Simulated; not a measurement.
# V_O (site 2) in B2O3 (Cmc2_1), charge −1

Aim: the structure, spin and electronic states of V_O (site 2) in B2O3 (Cmc2_1) with charge −1. The model is a cell of 80 host atoms with 1 O taken out.

Main program and level: unnamed code; plane-wave PAW DFT, PBEsol and LDA; relaxation and single points of a defect supercell at fixed charge in a uniform background.

**1. The starting structure**

The cell holds 79 atoms: 32 B and 47 O. Its edges and angles: a = 9.090 Å, b = 9.090 Å, c = 8.269 Å, α = 90.0°, β = 90.0°, γ = 61.2°. It derives from B2O3 (space group Cmc2_1). Nearest the centre at fractional (0.540, 0.670, 0.459): B61 at 1.50 Å, B72 at 1.51 Å, B32 at 1.51 Å, O75 at 2.37 Å, O69 at 2.39 Å, O79 at 2.39 Å, O49 at 2.40 Å, O29 at 2.40 Å. The cell carries charge −1.

As a file:

```xyz
79
Lattice="7.8261 -4.6243 0.0000 7.8261 4.6243 0.0000 0.0000 0.0000 8.2688" Properties=species:S:1:pos:R:3 pbc="T T T"
B     1.2924    0.7344    2.3471
B     6.5338   -0.7344    0.2799
B     1.2924   -0.7344    0.2799
B     6.5338    0.7344    2.3471
O     3.9131   -1.1800    2.0672
O     3.9131    1.1800    0.0000
O     6.1873   -0.6025    1.7307
O     1.6388    0.6025    3.7979
O     6.1873    0.6025    3.7979
O     1.6388   -0.6025    1.7307
B     1.2924    0.7344    6.4815
B     6.5338   -0.7344    4.4143
B     1.2924   -0.7344    4.4143
B     6.5338    0.7344    6.4815
O     3.9131   -1.1800    6.2017
O     3.9131    1.1800    4.1345
O     6.1873   -0.6025    5.8651
O     1.6388    0.6025    7.9323
O     6.1873    0.6025    7.9323
O     1.6388   -0.6025    5.8651
B     5.2055    3.0465    2.3471
B    10.4468    1.5777    0.2799
B     5.2055    1.5777    0.2799
B    10.4468    3.0465    2.3471
O     7.8261    1.1321    2.0672
O     7.8261    3.4922    0.0000
O    10.1004    1.7096    1.7307
O     5.5519    2.9146    3.7979
O    10.1004    2.9146    3.7979
O     5.5519    1.7096    1.7307
B     5.2055    3.0465    6.4815
B    10.4468    1.5777    4.4143
B     5.2055    1.5777    4.4143
B    10.4468    3.0465    6.4815
O     7.8261    1.1321    6.2017
O     7.8261    3.4922    4.1345
O    10.1004    1.7096    5.8651
O     5.5519    2.9146    7.9323
O    10.1004    2.9146    7.9323
O     5.5519    1.7096    5.8651
B     5.2055   -1.5777    2.3471
B    10.4468   -3.0465    0.2799
B     5.2055   -3.0465    0.2799
B    10.4468   -1.5777    2.3471
O     7.8261   -3.4922    2.0672
O     7.8261   -1.1321    0.0000
O    10.1004   -2.9146    1.7307
O     5.5519   -1.7096    3.7979
O    10.1004   -1.7096    3.7979
O     5.5519   -2.9146    1.7307
B     5.2055   -1.5777    6.4815
B    10.4468   -3.0465    4.4143
B     5.2055   -3.0465    4.4143
B    10.4468   -1.5777    6.4815
O     7.8261   -3.4922    6.2017
O     7.8261   -1.1321    4.1345
O    10.1004   -2.9146    5.8651
O     5.5519   -1.7096    7.9323
O    10.1004   -1.7096    7.9323
O     5.5519   -2.9146    5.8651
B     9.1185    0.7344    2.3471
B    14.3599   -0.7344    0.2799
B     9.1185   -0.7344    0.2799
B    14.3599    0.7344    2.3471
O    11.7392   -1.1800    2.0672
O    11.7392    1.1800    0.0000
O    14.0134   -0.6025    1.7307
O    14.0134    0.6025    3.7979
O     9.4650   -0.6025    1.7307
B     9.1185    0.7344    6.4815
B    14.3599   -0.7344    4.4143
B     9.1185   -0.7344    4.4143
B    14.3599    0.7344    6.4815
O    11.7392   -1.1800    6.2017
O    11.7392    1.1800    4.1345
O    14.0134   -0.6025    5.8651
O     9.4650    0.6025    7.9323
O    14.0134    0.6025    7.9323
O     9.4650   -0.6025    5.8651
```

The host's dielectric constants go in as inputs: (3.12, 2.97, 3.02) for the electrons alone, (6.32, 6.24, 6.26) with the ions, computed on the host (DFPT, PBEsol).

The cell's shortest repeat is 8.3 Å.

The total moment is held at 1 μB.

**2. Relaxing the atoms, PBEsol**

Each atom starts 0.05 Å or so off its site in a random direction. Forces are taken at one point at (¼, ¼, ¼). The cell holds 1 electron more than the neutral one, with a uniform background that keeps it neutral on the whole. The electron count is odd, so at least one spin is unpaired; this run locks the moment at 1 μB.

Input file qm1_M1.relax/input.yaml:

```yaml
crystal:
  lattice:
    - [3.91306826, -2.31212515, 0.0]
    - [3.91306826, 2.31212515, 0.0]
    - [0.0, 0.0, 4.13440522]
  atoms:
    - { symbol: B, position: [0.0063255, 0.32394845, 0.567691] }
    - { symbol: B, position: [0.9936745, 0.67605155, 0.067691] }
    - { symbol: B, position: [0.32394845, 0.0063255, 0.067691] }
    - { symbol: B, position: [0.67605155, 0.9936745, 0.567691] }
    - { symbol: O, position: [0.75518604, 0.24481396, 0.50001086] }
    - { symbol: O, position: [0.24481396, 0.75518604, 1.086e-05] }
    - { symbol: O, position: [0.92088681, 0.66030242, 0.41860456] }
    - { symbol: O, position: [0.07911319, 0.33969758, 0.91860456] }
    - { symbol: O, position: [0.66030242, 0.92088681, 0.91860456] }
    - { symbol: O, position: [0.33969758, 0.07911319, 0.41860456] }
  supercell: [2, 2, 2]
  defects: [{ vacancy: 67 }]
total_charge: -1
basis:
  ecutwfc: 420
  xc_grid: 2
hamiltonian:
  xc: pbesol
kpoints:
  mp_grid: { grid: [1, 1, 1], shift: [0.25, 0.25, 0.25] }
magnetization:
  spin_polarized: true
  initial_magnetization: 1
  spin_locking: { lock_magnetization: hard }
scf:
  occupations: { method: fixed }
  max_iter: 80
output:
  forces: true
  charged_corrections: { epsilon: [3.12, 2.97, 3.02], static_epsilon: [6.32, 6.24, 6.26] }
relax:
  f_tol: 0.01
  max_steps: 80
  random_displacement: { amplitude: 0.05, seed: 7653 }
checkpoint:
  write: "../qm1_M1.relax.run"
  compress: false
  write_wavefunctions: true
  write_every: 100000
```

Started as:

```bash
$ dft run input.yaml --threads 2 --pin off --max-ram 3768MiB --backend cpu --events-out ev --progress --plain --runs-dir out
```

Numbers of over 12 decimals in the logs are rounded to 6 here.

The program printed:

```text
[... repeated set-up lines and file paths are left out, and long positions are rounded to six places ...]
Engine: dft, aarch64-unknown-linux-gnu
Pseudopotentials: kind: paw
Pseudopotential: B, paw, valence charge 3, recommended cutoff 420 eV (normal), B.paw
Pseudopotential: O, paw, valence charge 6, recommended cutoff 420 eV (normal), O.paw
Functional definition: PBEsol
  exchange = pbesol_x
  correlation = pbesol_c
Crystal: 79 atoms, lattice volume = 598.497 Å³
Basis set: ecut = 420 eV, 11727 PW (Γ), exchange–correlation on 128×128×120 points (8 copies of the dense FFT grid, shifted against one another)
Bands: 269, of which v1, the nominal top of the filled ones, is band 190 counted from 1 (189 counted from 0)
Symmetry: 1 space group operations
k-points: 1
Non-local potential: B, projectors of the file, l = 0: 2, l = 1: 2, l = 2: 1
Non-local potential: O, projectors of the file, l = 0: 2, l = 1: 2, l = 2: 1
PAW form: soft (Blöchl's): semilocal exchange-correlation on the pseudo side does not see the compensation charge
PAW frozen core: B, regenerated for the run's functional, and the local potential with it (the file was generated under x = pbe(κ = 0.804, μ = 0.219515), c = pbe(β = 0.066725))
PAW frozen core: O, regenerated for the run's functional, and the local potential with it (the file was generated under x = pbe(κ = 0.804, μ = 0.219515), c = pbe(β = 0.066725))
PAW one-centre angular grid: B, 110 points (default); XC on 64 Gauss nodes
PAW one-centre angular grid: O, 110 points (default); XC on 64 Gauss nodes
Initial density: superposition of atomic densities (chi_scale 0.1, normalization cell, long waves kept (reshape's long-wave potential 0.21 eV rms))
Starting moments: Σ|m| = 1 μB on 79 of 79 sites
Initial wavefunctions: pseudopotential atomic-orbital guess
Functional: x = pbesol(κ = 0.804, μ = 0.123457), c = pbesol(β = 0.046)
SCF iter   1: F=—  HF=-31320.024752 eV  |F-HF|=—  |Δ(HF+E_count)|=         —  Δρ=6.10e-2 (↑6.09e-2 ↓6.10e-2)  dr2=6.98e1  dr2_m=2.12e-1  M=1.000 μB ∫|m|=1.012 μB  β_m=0.30  ethr=3.10e-3  ⟨swp⟩=5.0  Hψ=1754  notcnv=0  defer=150
preconditioner: auto → Resta (q_TF=auto, 2.528 Å⁻¹)  ε∞=3.2  [insulator: Δε(μ)=0.244 eV  Ē_g=19.827 eV  n_scr=162 (ndim 8)  ℏωp=29.5 eV  f_vac=0.007  ε∞_Penn≈3.2]
spin=Collinear: Resta preconditioning applied to the charge; magnetization (m = ρ↑ − ρ↓) channel mixes plain (no charge-response kernel on spin).
SCF iter   2: F=—  HF=-31304.859739 eV  |F-HF|=—  |Δ(HF+E_count)|=    1.52e1  Δρ=3.46e-2 (↑3.46e-2 ↓3.44e-2)  dr2=2.16e1  dr2_m=1.06e-1  M=1.000 μB ∫|m|=1.018 μB  β_m=0.46  ethr=3.10e-3  ⟨swp⟩=2.5  Hψ=882  notcnv=0  defer=152
SCF iter   3: F=—  HF=-31299.478280 eV  |F-HF|=—  |Δ(HF+E_count)|=    5.38e0  Δρ=1.23e-2 (↑1.23e-2 ↓1.22e-2)  dr2=2.03e0  dr2_m=1.06e-2  M=1.000 μB ∫|m|=1.057 μB  β_m=0.65  ethr=3.10e-3  ⟨swp⟩=3.0  Hψ=790  notcnv=0  defer=153
SCF iter   4: F=—  HF=-31299.207762 eV  |F-HF|=—  |Δ(HF+E_count)|=   2.71e-1  Δρ=2.24e-3 (↑2.24e-3 ↓1.66e-3)  dr2=5.95e-2  dr2_m=2.65e-3  M=1.000 μB ∫|m|=1.101 μB  β_m=0.69  ethr=5.35e-4  ⟨swp⟩=4.0  Hψ=951  notcnv=0  defer=151
SCF iter   5: F=—  HF=-31299.226314 eV  |F-HF|=—  |Δ(HF+E_count)|=   1.86e-2  Δρ=8.13e-4 (↑8.13e-4 ↓6.86e-4)  dr2=1.01e-2  dr2_m=2.85e-4  M=1.000 μB ∫|m|=1.110 μB  β_m=0.71  ethr=1.57e-5  ⟨swp⟩=3.0  Hψ=700  notcnv=0  defer=155
SCF iter   6: F=—  HF=-31299.232103 eV  |F-HF|=—  |Δ(HF+E_count)|=   5.79e-3  Δρ=3.62e-4 (↑3.62e-4 ↓2.41e-4)  dr2=1.56e-3  dr2_m=1.32e-4  M=1.000 μB ∫|m|=1.117 μB  β_m=0.72  ethr=2.67e-6  ⟨swp⟩=2.5  Hψ=696  notcnv=0  defer=155
SCF iter   7: F=—  HF=-31299.233413 eV  |F-HF|=—  |Δ(HF+E_count)|=   1.31e-3  Δρ=9.29e-5 (↑9.29e-5 ↓8.11e-5)  dr2=1.25e-4  dr2_m=8.30e-6  M=1.000 μB ∫|m|=1.120 μB  β_m=0.77  ethr=4.11e-7  ⟨swp⟩=3.0  Hψ=1066  notcnv=0  defer=155
SCF iter   8: F=—  HF=-31299.233541 eV  |F-HF|=—  |Δ(HF+E_count)|=   1.27e-4  Δρ=5.74e-5 (↑5.74e-5 ↓3.36e-5)  dr2=3.44e-5  dr2_m=4.57e-6  M=1.000 μB ∫|m|=1.121 μB  β_m=0.80  ethr=3.31e-8  ⟨swp⟩=2.5  Hψ=688  notcnv=0  defer=155
SCF iter   9: F=—  HF=-31299.233553 eV  |F-HF|=—  |Δ(HF+E_count)|=   1.23e-5  Δρ=1.97e-5 (↑1.97e-5 ↓1.72e-5)  dr2=5.19e-6  dr2_m=5.32e-7  M=1.000 μB ∫|m|=1.122 μB  β_m=0.78  ethr=9.08e-9  ⟨swp⟩=2.5  Hψ=690  notcnv=0  defer=155
SCF iter  10: F=—  HF=-31299.233554 eV  |F-HF|=—  |Δ(HF+E_count)|=   1.14e-6  Δρ=8.59e-6 (↑8.59e-6 ↓4.03e-6)  dr2=5.35e-7  dr2_m=1.21e-7  M=1.000 μB ∫|m|=1.122 μB  β_m=0.89  ethr=6.60e-10  ⟨swp⟩=4.0  Hψ=1298  notcnv=0
SCF iter  11: F=—  HF=-31299.233554 eV  |F-HF|=—  |Δ(HF+E_count)|=   2.88e-7  Δρ=3.67e-6 (↑3.67e-6 ↓2.43e-6)  dr2=1.33e-7  dr2_m=1.61e-8  M=1.000 μB ∫|m|=1.122 μB  β_m=0.85  ethr=1.41e-10  ⟨swp⟩=3.5  Hψ=1213  notcnv=0
SCF iter  12: F=-31299.233554 eV  HF=-31299.233554 eV  |F-HF|=9.66e-9  |Δ(HF+E_count)|=   9.68e-9  Δρ=1.47e-6 (↑1.47e-6 ↓8.31e-7)  dr2=2.07e-8  dr2_m=2.74e-9  M=1.000 μB ∫|m|=1.122 μB  ethr=3.51e-11  ⟨swp⟩=3.0  Hψ=936  notcnv=0
SCF 1 converged in 12 iterations: F = -31299.233554 eV  dr2 = 2.07e-8
  greatest PAW one-centre occupation: 0.864 electrons in one spin orbital (limit 2), on the O atom at site 44 (counted from 0), in its partial waves of l = 0
relax step   1: F+E_penalty+E_count = -31299.23355439 eV  Δ(F+E_penalty+E_count) = +0.000e0 eV  max|allowed force component| = 3.800e0 eV/Å  Δτ_max = 0.0000 Å  (12 SCF iters, dr2 threshold 2.50e-6 eV, accepted)
[... the SCF cycles and remarks between the steps are left out from here to the last step ...]
relax step   2: F+E_penalty+E_count = -31301.96190538 eV  Δ(F+E_penalty+E_count) = -2.728e0 eV  max|allowed force component| = 1.816e0 eV/Å  Δτ_max = 0.1952 Å  (6 SCF iters, dr2 threshold 1.00e-4 eV, accepted)
relax step   3: F+E_penalty+E_count = -31303.14197058 eV  Δ(F+E_penalty+E_count) = -1.180e0 eV  max|allowed force component| = 1.177e0 eV/Å  Δτ_max = 0.1955 Å  (6 SCF iters, dr2 threshold 1.00e-4 eV, accepted)
relax step   4: F+E_penalty+E_count = -31303.41664153 eV  Δ(F+E_penalty+E_count) = -2.747e-1 eV  max|allowed force component| = 8.641e-1 eV/Å  Δτ_max = 0.2000 Å  (6 SCF iters, dr2 threshold 1.00e-4 eV, accepted)
relax step   5: F+E_penalty+E_count = -31303.51676208 eV  Δ(F+E_penalty+E_count) = -1.001e-1 eV  max|allowed force component| = 5.209e-1 eV/Å  Δτ_max = 0.0602 Å  (5 SCF iters, dr2 threshold 1.00e-4 eV, accepted)
relax step   6: F+E_penalty+E_count = -31303.42123916 eV  Δ(F+E_penalty+E_count) = +9.552e-2 eV  max|allowed force component| = 6.139e-1 eV/Å  Δτ_max = 0.2000 Å  (6 SCF iters, dr2 threshold 9.86e-5 eV, rejected (line search))
relax step   7: F+E_penalty+E_count = -31303.55371608 eV  Δ(F+E_penalty+E_count) = -3.695e-2 eV  max|allowed force component| = 1.800e-1 eV/Å  Δτ_max = 0.0972 Å  (8 SCF iters, accepted)
relax step   8: F+E_penalty+E_count = -31303.55391494 eV  Δ(F+E_penalty+E_count) = -1.989e-4 eV  max|allowed force component| = 2.680e-1 eV/Å  Δτ_max = 0.0738 Å  (7 SCF iters, dr2 threshold 3.87e-6 eV, accepted)
relax step   9: F+E_penalty+E_count = -31303.56343243 eV  Δ(F+E_penalty+E_count) = -9.517e-3 eV  max|allowed force component| = 1.529e-1 eV/Å  Δτ_max = 0.0453 Å  (6 SCF iters, dr2 threshold 8.57e-6 eV, accepted)
relax step  10: F+E_penalty+E_count = -31303.56551518 eV  Δ(F+E_penalty+E_count) = -2.083e-3 eV  max|allowed force component| = 1.623e-2 eV/Å  Δτ_max = 0.0062 Å  (5 SCF iters, dr2 threshold 7.62e-6 eV, accepted)
relax step  11: F+E_penalty+E_count = -31303.56551530 eV  Δ(F+E_penalty+E_count) = -1.177e-7 eV  max|allowed force component| = 1.620e-2 eV/Å  Δτ_max = 0.0000 Å  (3 SCF iters, accepted)
relax step  12: F+E_penalty+E_count = -31303.56556985 eV  Δ(F+E_penalty+E_count) = -5.455e-5 eV  max|allowed force component| = 1.423e-2 eV/Å  Δτ_max = 0.0041 Å  (5 SCF iters, accepted)
relax step  13: F+E_penalty+E_count = -31303.56549286 eV  Δ(F+E_penalty+E_count) = +7.699e-5 eV  max|allowed force component| = 3.971e-2 eV/Å  Δτ_max = 0.0061 Å  (6 SCF iters, dr2 threshold 1.56e-7 eV, rejected (line search))
SCF iter   1: F=—  HF=-31303.565113 eV  |F-HF|=—  |Δ(HF+E_count)|=         —  Δρ=1.39e-4 (↑1.23e-4 ↓1.39e-4)  dr2=2.45e-4  dr2_m=1.60e-5  M=1.000 μB ∫|m|=1.051 μB  β_m=0.30  ethr=4.95e-7  ⟨swp⟩=5.0  Hψ=1057  notcnv=0  defer=155
SCF iter   2: F=—  HF=-31303.565080 eV  |F-HF|=—  |Δ(HF+E_count)|=   3.31e-5  Δρ=9.51e-5 (↑8.73e-5 ↓9.51e-5)  dr2=1.12e-4  dr2_m=8.00e-6  M=1.000 μB ∫|m|=1.051 μB  β_m=0.61  ethr=6.48e-8  ⟨swp⟩=1.5  Hψ=556  notcnv=0  defer=152
SCF iter   3: F=—  HF=-31303.565059 eV  |F-HF|=—  |Δ(HF+E_count)|=   2.16e-5  Δρ=1.77e-5 (↑1.77e-5 ↓1.74e-5)  dr2=4.62e-6  dr2_m=1.20e-7  M=1.000 μB ∫|m|=1.051 μB  β_m=0.56  ethr=2.96e-8  ⟨swp⟩=2.5  Hψ=659  notcnv=0  defer=150
SCF iter   4: F=—  HF=-31303.565607 eV  |F-HF|=—  |Δ(HF+E_count)|=   5.48e-4  Δρ=5.65e-6 (↑5.65e-6 ↓4.88e-6)  dr2=2.99e-7  dr2_m=2.69e-8  M=1.000 μB ∫|m|=1.051 μB  β_m=0.76  ethr=1.22e-9  ⟨swp⟩=3.0  Hψ=727  notcnv=0  defer=150
iter 5 did not close the SCF: its close was put off for a magnetic moment that had not settled (scf_convergence_deferred on its scf_iter line)
SCF iter   5: F=-31303.565607 eV  HF=-31303.565607 eV  |F-HF|=3.71e-9  |Δ(HF+E_count)|=   4.18e-8  Δρ=1.20e-6 (↑1.20e-6 ↓1.19e-6)  dr2=2.11e-8  dr2_m=1.24e-9  M=1.000 μB ∫|m|=1.051 μB  β_m=0.76  ethr=2.64e-11  ⟨swp⟩=4.0  Hψ=1338  notcnv=0
SCF iter   6: F=-31303.565607 eV  HF=-31303.565607 eV  |F-HF|=7.53e-10  |Δ(HF+E_count)|=   2.79e-9  Δρ=5.04e-7 (↑4.91e-7 ↓5.04e-7)  dr2=3.87e-9  dr2_m=1.46e-10  M=1.000 μB ∫|m|=1.051 μB  ethr=5.57e-12  ⟨swp⟩=1.5  Hψ=1232  notcnv=0
SCF 14 converged in 6 iterations: F = -31303.565607 eV  dr2 = 3.87e-9
relax step  14: F+E_penalty+E_count = -31303.56560703 eV  Δ(F+E_penalty+E_count) = -3.718e-5 eV  max|allowed force component| = 8.672e-3 eV/Å  Δτ_max = 0.0029 Å  (6 SCF iters, accepted)
NSCF: frozen V_eff on 1 k-points
the band table was solved once a step of the walk had ended and its energy, with any forces and stress, was formed, with the checks that follow a solve (2699 applications of the Hamiltonian). They found nothing against the state; [...]
SCF converged after 6 iterations
Stability checked in part: among states of this total moment the steps that led to this state did not find it unstable. No probe was made; neither looks for a lower state of another moment (fixed_total_moment; see scf.lower_state_search)
Magnetization: 1.0000 μB (190.0000 up, 189.0000 down)
Absolute magnetization: 1.0535 μB (∫|ρ↑−ρ↓|, with the PAW one-centre terms)
Spin contamination: 0.0021 ħ² per cell (⟨S²⟩ above its minimum at these occupations)
Per-site moments (μB) at R_I (Å): [(5.7091931821718635e-5, 0.574291), (3.432201587286381e-5, 0.567804), (0.000144066, 0.571818), [... 76 left out ...]
Free energy (F): -31303.565607 eV
Harris-Foulkes:  -31303.565607 eV  (|F-HF|=7.53e-10)
Internal energy: -31303.565607 eV  (E = F + TS)
E sigma→0 (E₀):  -31303.565607 eV
Fermi energy:    9.356634 (↑ 9.356634, ↓ 6.364964) eV
--- Per-component energies (eV) ---
  E_band       = -902.575576
  E_kinetic    = 9925.170563
  E_local      = -19336.323119  (includes V_loc(G=0)·N_el)
  E_nonlocal   = 2643.582239
  E_hartree    = 6651.375913
  E_xc         = -4446.271095
  E_vxc        = -5613.868085  (∫ρ·V_xc dr)
  E_paw        = -9625.795860  (= ΣΔE_a)
  E_vpaw       = -1824.009587  (= ΣTr[D̂ρ^β])
  E_aug_tail   = 0.121202  (compensation charges beyond the density's cutoff)
  E_ewald      = -17117.554731
  E_core_change = 2.129282  (= ΣΔE_core)
  E_smearing   = -0.000000  (= −TS)
  E_closure    = 0.000000  (closes the sum)
  E_deformation_potential = -15.042038  (in the stress; not in F)
  Σ components = -31303.565607   (vs F -31303.565607, Δ=0.00e0)
--- Forces (eV/Å), atoms counted from 1 ---
  atom   1  B      0.00071494    -0.00094387     0.00044746
  atom   2  B     -0.00074974     0.00005721     0.00050356
  [... 24 atoms left out ...]
  atom  27  O      0.00160301     0.00170141    -0.00207343
  [... 1 atom left out ...]
  atom  29  O      0.00016548     0.00108835    -0.00004080
  [... 2 atoms left out ...]
  atom  32  B      0.00426480     0.00355746    -0.00053324
  [... 16 atoms left out ...]
  atom  49  O      0.00118452    -0.00147456     0.00015171
  [... 6 atoms left out ...]
  atom  56  O      0.00313383    -0.00003867     0.00233890
  [... 4 atoms left out ...]
  atom  61  B     -0.00121182     0.00467018    -0.00867223
  [... 7 atoms left out ...]
  atom  69  O     -0.00031637     0.00005179    -0.00163750
  [... 2 atoms left out ...]
  atom  72  B     -0.00225874    -0.00842996     0.00743615
  [... 2 atoms left out ...]
  atom  75  O     -0.00484319    -0.00025516     0.00090269
  [... 3 atoms left out ...]
  atom  79  O      0.00014228     0.00127606     0.00279884
  max |Σ_I F_I| component: 1.59e-5 eV/Å
--- Charged-cell corrections in eV (Makov–Payne, q = -1.000 e, ε = [6.320, 6.240, 6.260]) ---
  F (periodic)     = -31303.565607  (uncorrected; the corrections below are reported, never added to it)
  E_corr1          = +0.389489  (monopole, q²α_M/2ε̄L, of the cell on which ε is isotropic)
  F Makov-Payne    = -31303.176118  (F + E_corr1; no measured alignment; for a localised charge, not one spread in a band: unchecked)
  no potential alignment in this run, which stands beside a crystal: run the host's input off dft write-host-input, and read the two finished runs by dft place-levels (neither reads a slab, a wire or a sheet, whose cell leaves a vacuum)
--- Band table (eV) ---
  k-point 0 ↑: bands = ["-16.2837", "-15.8677", "-15.6717", "-15.4208", [... 261 left out ...] "19.1003", "19.1409", "19.2449", "19.2769"]
  k-point 0 ↓: bands = ["-16.2815", "-15.8597", "-15.6694", "-15.4159", [... 261 left out ...] "19.1212", "19.1576", "19.2628", "19.2987"]
--- Relaxed structure (14 steps of the walk, 12 accepted, 0 SCFs on fresh bases) ---
  F+E_penalty+E_count = -31303.56560703 eV   max|allowed force component| = 8.672e-3 eV/Å
  atoms:
    - { symbol: B, position: [0.008026, 0.159442, 0.284879] }
    - { symbol: B, position: [0.497855, 0.336640, 0.033861] }
    [... 24 atoms left out ...]
    - { symbol: O, position: [0.469101, 0.821883, 0.216358] }
    [... 1 atom left out ...]
    - { symbol: O, position: [0.336305, 0.943718, 0.463200] }
    [... 2 atoms left out ...]
    - { symbol: B, position: [0.509784, 0.820083, 0.544812] }
    [... 16 atoms left out ...]
    - { symbol: O, position: [0.819911, 0.471110, 0.450903] }
    [... 6 atoms left out ...]
    - { symbol: O, position: [0.600085, 0.409027, 0.500512] }
    [... 4 atoms left out ...]
    - { symbol: B, position: [0.521047, 0.641000, 0.291340] }
    [... 7 atoms left out ...]
    - { symbol: O, position: [0.679444, 0.531587, 0.201028] }
    [... 2 atoms left out ...]
    - { symbol: B, position: [0.620339, 0.553954, 0.483430] }
    [... 2 atoms left out ...]
    - { symbol: O, position: [0.623049, 0.875548, 0.501743] }
    [... 3 atoms left out ...]
    - { symbol: O, position: [0.668183, 0.539825, 0.726249] }
```

The job ended after 4.8 min (2 threads of Arm Neoverse V2, shared host; peak memory 2 GiB; 9.5 min of CPU time).

The steps of the relaxation:

```csv
step,energy less that of the first step (eV),largest force component (eV/Å)
1,0.0000,3.7997
2,-2.7284,1.8156
3,-3.9084,1.1769
4,-4.1831,0.8641
5,-4.2832,0.5209
6,-4.1877,0.6139
7,-4.3202,0.1800
8,-4.3204,0.2680
9,-4.3299,0.1529
10,-4.3320,0.0162
11,-4.3320,0.0162
12,-4.3320,0.0142
13,-4.3319,0.0397
14,-4.3321,0.0087
```

Relaxation steps 6, 13 were tried and not accepted.

The atoms that moved most (Å, from the sites as typed, ahead of the random displacement, the mean shift of all atoms taken out):

```csv
atom,dx,dy,dz,length
B72,0.073,0.432,-0.421,0.608
O56,0.073,0.253,0.000,0.263
B61,-0.023,-0.175,0.058,0.186
B32,-0.038,-0.138,0.086,0.168
O79,-0.010,0.013,0.136,0.137
O29,-0.081,-0.101,0.028,0.133
O49,0.005,0.101,-0.074,0.125
B24,-0.030,-0.096,0.053,0.113
```

The largest force component ends at 0.0087 eV/Å, within the tolerance of 0.01 eV/Å. The energy fell by 4.33 eV, counted from the randomly displaced start.

The atoms nearest to the centre after the run:

```csv
atom,distance (Å)
B72,0.971
B61,1.438
B32,1.443
O56,2.187
O29,2.275
O49,2.307
O27,2.346
O75,2.359
O25,2.405
```

Among the bonds that opened: O79–B72 1.50 to 2.05 Å.

Among the atoms that came to bonding distance: B61–B72 1.81 Å (from 2.54).

(Part 1 of 3 ends here.)

[Logs are printed without paths, hosts, clocks, repeated set-up lines and the standing remarks that a program may print on its own settings, such as how far it seeks lower states.]

[Hosts, paths, dates, database ids (printed as entryN), source tags and the programs' standing remarks are cut or masked in the printed files.]

[A defect's name tells the site on which it was built; relaxed atoms can leave that site.]

[For some hosts the program warned that the k-mesh of the response run may be too coarse for force constants and the static dielectric constant; such warnings are not shown here.]
